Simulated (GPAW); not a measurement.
## MgO (Fm-3m): refractive index against wavelength

The refractive index of MgO (Fm-3m) below the direct gap (4.72 eV on the mesh) is read from one computed spectrum, n = √(Re ε).

Cell: a, b, c = 2.982, 2.982, 2.982 Å (primitive vectors), 2 atoms.

Method: GPAW 26.7.0, PBE, RPA, k-mesh 15×15×15, local fields up to 50 eV, Lorentzian half width 0.12 eV.

Launch of the response step: `OMP_NUM_THREADS=1 python df.py`. The run took 45 s, its band step included, on 1 thread of Arm Neoverse V1, on a shared host.

| wavelength (nm) | photon energy E (eV) | n |
| --- | --- | --- |
| 1064 | 1.165 | 1.7507 |
| 850 | 1.459 | 1.7554 |
| 700 | 1.771 | ? |
| 633 | 1.959 | 1.7663 |
| 532 | 2.331 | 1.7771 |
| 450 | 2.755 | 1.7927 |
| 405 | 3.061 | 1.8067 |

In the single-oscillator model n² − 1 = E₀E_d/(E₀² − E²), so 1/(n² − 1) = E₀/E_d − E²/(E₀E_d) is linear in E².

Working, on the rows shown:

| x = E² (eV²) | y = 1/(n² − 1) |
| --- | --- |
| 1.35784 | 0.484273 |
| 2.12762 | 0.480439 |
| 3.83641 | 0.471739 |
| 5.43137 | 0.463374 |
| 7.59115 | 0.451717 |
| 9.37179 | 0.441664 |

Means: x̄ = 4.9527, ȳ = 0.46553. Σ(x − x̄)(y − ȳ) = -0.2594, Σ(x − x̄)² = 48.87. Slope = -0.2594 / 48.87 = -0.005307; intercept = ȳ − slope · x̄ = 0.49182. Turned back into n, the line misses the rows shown by at most 0.00059.

Task: Predict the last column of the withheld row from the fit.

Result: At x = 3.1372 the line gives y = 0.47517, that is 1.7620. The run gave 1.7618, so the interpolation is off by 0.00016, 0.3 % of the range in the table.

Refitted with all rows, the slope is -0.005311 and the intercept 0.49186. These give E₀ = √(intercept/−slope) = 9.62 eV and E_d = E₀/intercept = 19.6 eV; E₀ is 2.0 times the direct gap. The electronic limit at long wavelengths, without lattice vibrations, is n = √(1 + 1/intercept) = 1.742. The cell comes from an older database entry, whose edges can be off by a per cent or so. Excitons are left out; PBE gaps are as a rule too small. The values come from a sum over the points of one k-mesh and carry its error, which grows as the direct gap shrinks. This version of GPAW has incomplete matrix elements in the optical limit, which can lower ε − 1 by up to a tenth where first-row anions or d states rule. The local-field cutoff holds few shells of reciprocal vectors for this small cell, so ε∞ can read a few per cent high.
